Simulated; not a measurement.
# HgS (Cinnabar): a band-gap study from PBE to G0W0 at the band limit, part 3 of 3

The study climbs from cheap functionals to G0W0 on HgS (Cinnabar) and then asks what each convergence step is worth.

Density functionals, hybrids, G0W0, plane waves, PAW. Known limits of the many-body steps: not at the basis limit; no spin-orbit coupling.

So far. Step 12 (G0W0, 6×6×2 mesh, 907 empty bands, screening to 200 eV): Against the run with 6×6×2 mesh, 421 empty bands, screening to 120 eV, the gap moves by +0.011 eV.

In doubt: masses and optical values from hybrid runs of this build are listed as unsure (steps 13, 16), which bears on the screening that GW takes from such a start.

**13. G0W0@HSE06, 6×6×2 mesh, 421 empty bands, screening to 120 eV**

One-shot GW remembers its start. Another functional's orbitals and levels show by how much. Bands and cutoff differ from the step before, so it is read against an earlier run that matches them.

This step: G0W0 on HSE06, plane waves, PAW.

File input.yaml:

```yaml
crystal:
  lattice:
    - [4.145, 0.0, 0.0]
    - [-2.0725, 3.5896752987, 0.0]
    - [0.0, 0.0, 9.496]
  atoms:
    - { symbol: Hg, position: [0.7198, 0.0, 0.6666666667] }
    - { symbol: Hg, position: [0.0, 0.7198, 0.3333333333] }
    - { symbol: Hg, position: [0.2802, 0.2802, 0.0] }
    - { symbol: S, position: [0.4889, 0.0, 0.1666666667] }
    - { symbol: S, position: [0.0, 0.4889, 0.8333333333] }
    - { symbol: S, position: [0.5111, 0.5111, 0.5] }
kpoints:
  mp_grid: { grid: [6, 6, 2] }
hamiltonian:
  xc: hse06
scf:
  occupations: { method: fixed }
gw:
  n_empty_bands: 421
  ecut_chi: 120
  qp_bands: [v2, c2]
  qp_kpoints: band_edges
  screening: { model: contour_deformation }
```

The run is started by

```
$ dft run input.yaml --threads 3 --pin off --max-ram 92160MiB --backend cuda --events-out ev --progress --plain --runs-dir out --devices 1 --max-vram 13GiB  # rebuilt from the run's record
```

Numbers of over 12 decimals in the logs are rounded to 6 here.

What it wrote:

```text
GPUs: using 1 of 1 available (devices: 1).
[...]
GPU FFT provider: cuFFT
GPU libraries: cuBLAS 13.8.2, cuFFT 12.4.0, cuSOLVER 12.3.4
Crystal: 6 atoms, lattice volume = 141.293 Å³
Basis set: ecut = 420 eV, 2683 PW (Γ)
Bands: 47, of which v1, the nominal top of the filled ones, is band 39 counted from 1 (38 counted from 0)
Symmetry: 6 space group operations
[...]
k-points: 14 of 72 (time reversal used)
[...]
1    40     11.6284   -12.8394    -3.5115   -16.5764  0.8021    11.8543    11.8538  root
     1    41     11.6284   -12.8394    -3.5115   -16.5764  0.8021    11.8543    11.8538  root
[...]
12    38      7.4368   -20.0445     2.1160   -17.7920  0.7775     7.3001     7.3004  root
    12    39      7.4368   -20.0445     2.1160   -17.7920  0.7775     7.3001     7.3004  root
    12    40     11.7841    -9.9237    -3.7486   -13.8261  0.8141    11.9381    11.9378  root
    12    41     12.1202    -9.8879    -3.7865   -13.8483  0.8070    12.2944    12.2940  root
[key lines of the parts left out:]
Free energy (F): -44158.940278 eV
Fermi energy:    8.254464 eV
```

Wall time 80 s (1 × NVIDIA H100 80GB HBM3 (shared by 6 runs) with 3 threads of AMD EPYC 7R13 (Zen 3), shared host); peak memory 2.3 GiB; 1.9 min of CPU time.

This step gave:

- bands summed: 460
- RPA ε∞ on this mesh (eigenvalues): 5.618, 5.618, 6.909
- plane waves in the screening matrix: 425
- G0W0 gap on the mesh: 2.670 eV
- k of the valence top: 0, 0, 0
- k of the conduction bottom: 0, 0, 0
- starting gap on the mesh: 2.305 eV
- least direct G0W0 gap on the computed points: 2.670 eV

Against the run with 6×6×2 mesh, 421 empty bands, screening to 120 eV on PBE, the gap moves by +0.45 eV, while the start moved by +0.86 eV.

**14. G0W0@PBE, 6×6×2 mesh, 421 empty bands, screening to 120 eV, plasmon pole**

A plasmon pole stands in for the full frequency dependence of the screening; this run shows what that costs in accuracy.

This step: G0W0 on PBE, plane waves, PAW.

input.yaml: that of step 13 with these lines changed.

```diff
@@ -15,3 +15,3 @@
 hamiltonian:
-  xc: hse06
+  xc: pbe
 scf:
@@ -23,2 +23,2 @@
   qp_kpoints: band_edges
-  screening: { model: contour_deformation }
+  screening: { model: godby_needs }
```

What it wrote:

```text
GPUs: using 1 of 1 available (devices: 1).
[...]
GPU FFT provider: cuFFT
GPU libraries: cuBLAS 13.8.2, cuFFT 12.4.0, cuSOLVER 12.3.4
Crystal: 6 atoms, lattice volume = 141.293 Å³
Basis set: ecut = 420 eV, 2683 PW (Γ)
Bands: 47, of which v1, the nominal top of the filled ones, is band 39 counted from 1 (38 counted from 0)
Symmetry: 6 space group operations
[...]
k-points: 14 of 72 (time reversal used)
[...]
1    41     11.2644   -13.4965    -3.4925   -17.3633  0.8005    11.6392    11.6387  root
[...]
12    38      8.1071   -20.1181     2.2858   -17.2394  0.7865     7.5122     7.5142  root
    12    39      8.1071   -20.1181     2.2858   -17.2394  0.7865     7.5122     7.5142  root
    12    40     11.3863   -10.5170    -3.7595   -14.6247  0.8111    11.7350    11.7344  root
    12    41     11.7091   -10.4553    -3.8508   -14.6674  0.8081    12.0710    12.0704  root
[key lines of the parts left out:]
SCF converged after 6 iterations
Free energy (F): -44147.268770 eV
Fermi energy:    8.896247 eV
```

The job ended after 55 s (1 × NVIDIA H100 80GB HBM3 (shared by 6 runs) with 3 threads; peak memory 2.7 GiB; 1.9 min of CPU time).

Numbers from this step:

- bands summed: 460
- plasmon-pole fit frequency: 27.59 eV
- RPA ε∞ on this mesh (eigenvalues): 7.301, 7.301, 9.547
- plane waves in the screening matrix: 425
- G0W0 gap on the mesh: 2.278 eV
- k of the valence top: 0, 0, 0
- k of the conduction bottom: 0, 0, 0
- starting gap on the mesh: 1.448 eV
- least direct G0W0 gap on the computed points: 2.278 eV

Against the run with 6×6×2 mesh, 421 empty bands, screening to 120 eV, the gap moves by +0.05 eV.

**15. G0W0@PBE, 6×6×2 mesh, 421 empty bands, screening to 120 eV, hard PAW files**

Other atomic data (hard PAW) test the pseudisation: the cutoff goes from 420 to 690 eV, with the same valence electrons.

input.yaml: that of step 14 with these lines changed.

```diff
@@ -16,2 +16,3 @@
   xc: pbe
+  pseudopotentials: { kind: paw, source: dft }
 scf:
@@ -23,2 +24,2 @@
   qp_kpoints: band_edges
-  screening: { model: godby_needs }
+  screening: { model: contour_deformation }
```

What it wrote:

```text
GPUs: using 1 of 1 available (devices: 1).
[...]
GPU FFT provider: cuFFT
GPU libraries: cuBLAS 13.8.2, cuFFT 12.4.0, cuSOLVER 12.3.4
Crystal: 6 atoms, lattice volume = 141.293 Å³
Basis set: ecut = 690 eV, 5795 PW (Γ)
Bands: 47, of which v1, the nominal top of the filled ones, is band 39 counted from 1 (38 counted from 0)
Symmetry: 6 space group operations
[...]
k-points: 14 of 72 (time reversal used)
[...]
1    41     11.2843   -13.4923    -3.5323   -17.3539  0.7712    11.6151    11.6137  root
[...]
12    38      8.1285   -20.1062     2.3160   -17.2255  0.7446     7.5574     7.5639  root
    12    39      8.1285   -20.1062     2.3160   -17.2255  0.7446     7.5574     7.5639  root
    12    40     11.4054   -10.5141    -3.8222   -14.6163  0.7859    11.6864    11.6854  root
    12    41     11.7284   -10.4518    -3.8930   -14.6594  0.7764    12.0446    12.0431  root
[key lines of the parts left out:]
SCF converged after 8 iterations
Free energy (F): -44249.698095 eV
Fermi energy:    8.917109 eV
```

Wall time 89 s (1 × NVIDIA H100 80GB HBM3 (shared by 6 runs) with 3 threads); peak memory 2.2 GiB.

This step gave:

```
bands summed                                 : 460
RPA ε∞ on this mesh (eigenvalues)            : 7.302, 7.302, 9.555
plane waves in the screening matrix          : 425
G0W0 gap on the mesh                         : 2.218 eV
k of the valence top                         : 0, 0, 0
k of the conduction bottom                   : 0, 0, 0
starting gap on the mesh                     : 1.448 eV
least direct G0W0 gap on the computed points : 2.218 eV
```

Against the run with 6×6×2 mesh, 421 empty bands, screening to 120 eV, the gap moves by −0.007 eV.

**16. G0W0@PBE0, 6×6×2 mesh, 421 empty bands, screening to 120 eV**

This step: G0W0 on PBE0, plane waves, PAW.

input.yaml: that of step 15 with these lines changed.

```diff
@@ -15,4 +15,3 @@
 hamiltonian:
-  xc: pbe
-  pseudopotentials: { kind: paw, source: dft }
+  xc: pbe0
 scf:
```

What it wrote:

```text
GPUs: using 1 of 1 available (devices: 1).
[...]
GPU FFT provider: cuFFT
GPU libraries: cuBLAS 13.8.2, cuFFT 12.4.0, cuSOLVER 12.3.4
Crystal: 6 atoms, lattice volume = 141.293 Å³
Basis set: ecut = 420 eV, 2683 PW (Γ)
Bands: 47, of which v1, the nominal top of the filled ones, is band 39 counted from 1 (38 counted from 0)
Symmetry: 6 space group operations
[...]
k-points: 14 of 72 (time reversal used)
[...]
1    40     11.9629   -12.8033    -3.4359   -16.2222  0.8152    11.9460    11.9460  root
     1    41     11.9629   -12.8033    -3.4359   -16.2222  0.8152    11.9460    11.9460  root
[...]
12    38      7.0738   -20.0672     2.0153   -18.1693  0.7928     7.1910     7.1912  root
    12    39      7.0738   -20.0672     2.0153   -18.1693  0.7928     7.1910     7.1912  root
    12    40     12.1216    -9.8695    -3.6658   -13.4433  0.8265    12.0297    12.0296  root
    12    41     12.4701    -9.8339    -3.6962   -13.4518  0.8201    12.3919    12.3918  root
[key lines of the parts left out:]
Free energy (F): -44150.790226 eV
Fermi energy:    7.891524 eV
```

The job ended after 79 s (1 × NVIDIA H100 80GB HBM3 (shared by 6 runs) with 3 threads; peak memory 2.3 GiB).

This step gave:

```yaml
bands_summed: 460
rpa_eps_infinity_on_this_mesh_eigenvalues: 5.104, 5.104, 6.153
plane_waves_in_the_screening_matrix: 425
g0w0_gap_on_the_mesh: 2.846 eV
k_of_the_valence_top: 0, 0, 0
k_of_the_conduction_bottom: 0, 0, 0
starting_gap_on_the_mesh: 2.970 eV
least_direct_g0w0_gap_on_the_computed_points: 2.846 eV
```

Against the run with 6×6×2 mesh, 421 empty bands, screening to 120 eV on HSE06, the gap moves by +0.18 eV, while the start moved by +0.66 eV.

**17. The ladder**

Times are wall times on 1 × NVIDIA H100 80GB HBM3 (shared by 6 runs) with 3 threads of AMD EPYC 7R13 (Zen 3), shared host, good to a factor of about two. G0W0 rows are gaps on the mesh, lowered by the amount that the mesh misses the start's edges, a rough step that assumes the same correction there.

```tsv
level	gap (eV)	least direct gap (eV)	time
PBE	1.41	1.45	6.9 s
LDA	1.29	1.32	4.2 s
PBEsol	1.35	1.38	4.7 s
PBE+SOC	1.40	1.45	11 s
HSE06	2.27	2.31	33 s
PBE0	2.94	2.97	25 s
DDH-PBE0	2.12	2.15	82 s
G0W0@PBE (149 empty bands)	2.17	-	20 s
G0W0@PBE (421 empty bands)	2.19	-	41 s
G0W0@PBE (907 empty bands)	2.20	-	2.7 min
G0W0@HSE06 (421 empty bands)	2.64	-	80 s
G0W0@PBE (421 empty bands, plasmon pole)	2.24	-	55 s
G0W0@PBE (421 empty bands, hard PAW)	2.18	-	89 s
G0W0@PBE0 (421 empty bands)	2.81	-	79 s
```

**18. Adding up the best estimate**

```tsv
term	eV	running total (eV)
G0W0 on the mesh, top rung	2.235	2.235
to the limit, by a line in one over the bands through the two top rungs	+0.010	2.245
band edges off the mesh	−0.034	2.211
spin-orbit change, from PBE	−0.010	2.201
```

Changes that are not added in, each against a run with equal bands and cutoff:

```tsv
change	eV
start HSE06	+0.45
plasmon pole in place of full frequency	+0.05
hard PAW files	−0.01
start PBE0	+0.62
```

**19. Summary of results**

```json
{
  "PBE gap": "1.41 eV, indirect (only 34 meV under the direct gap)",
  "HSE06": "2.27 eV",
  "PBE0": "2.94 eV",
  "DDH-PBE0": "2.12 eV",
  "G0W0, top rung on the mesh": "2.24 eV",
  "best estimate, G0W0@PBE with spin-orbit change": "2.20 eV",
  "GW settings of the top rung": "6×6×2 mesh, 907 empty bands, screening to 200 eV",
  "known limits": "one-shot GW, static lattice; one k mesh, untested"
}
```

The best estimate for G0W0@PBE is 2.20 eV, indirect (only 44 meV under the direct gap) by PBE+SOC, against 1.40 eV at the start (both with spin-orbit coupling). The pair of rungs below gives a limit −0.003 eV away. The term for edges off the mesh assumes that the correction there equals that on the mesh, which is rough. Of the changes left open the largest, +0.62 eV, comes from starting at PBE0. Among the functionals HSE06 comes nearest: +0.06 eV from the estimate without its spin-orbit term (2.21 eV). DDH-PBE0 is about as near. That ranking leans on the start chosen for G0W0. The RPA ε∞ on the GW mesh averages 8.0 against 8.4 from perturbation theory, which takes a denser mesh of its own and holds the xc response as well. All runs took 12 min, 72 % of it in G0W0.

[Paths, hosts, dates, memory and timing lines, banners, echoed tables and standing remarks are left out of the program output.]

[Logs are printed without paths, hosts, clocks, repeated set-up lines and the standing remarks that a program may print on its own settings, such as how far it seeks lower states.]

[Runs of the session that timed out or met a known fault of the program may be left out.]

[Cells called generated may have been cut or substituted from an entry of the Crystallography Open Database or the Materials Project.]

[Hosts, paths, dates, database ids (printed as entryN), source tags and the programs' standing remarks are cut or masked in the printed files.]
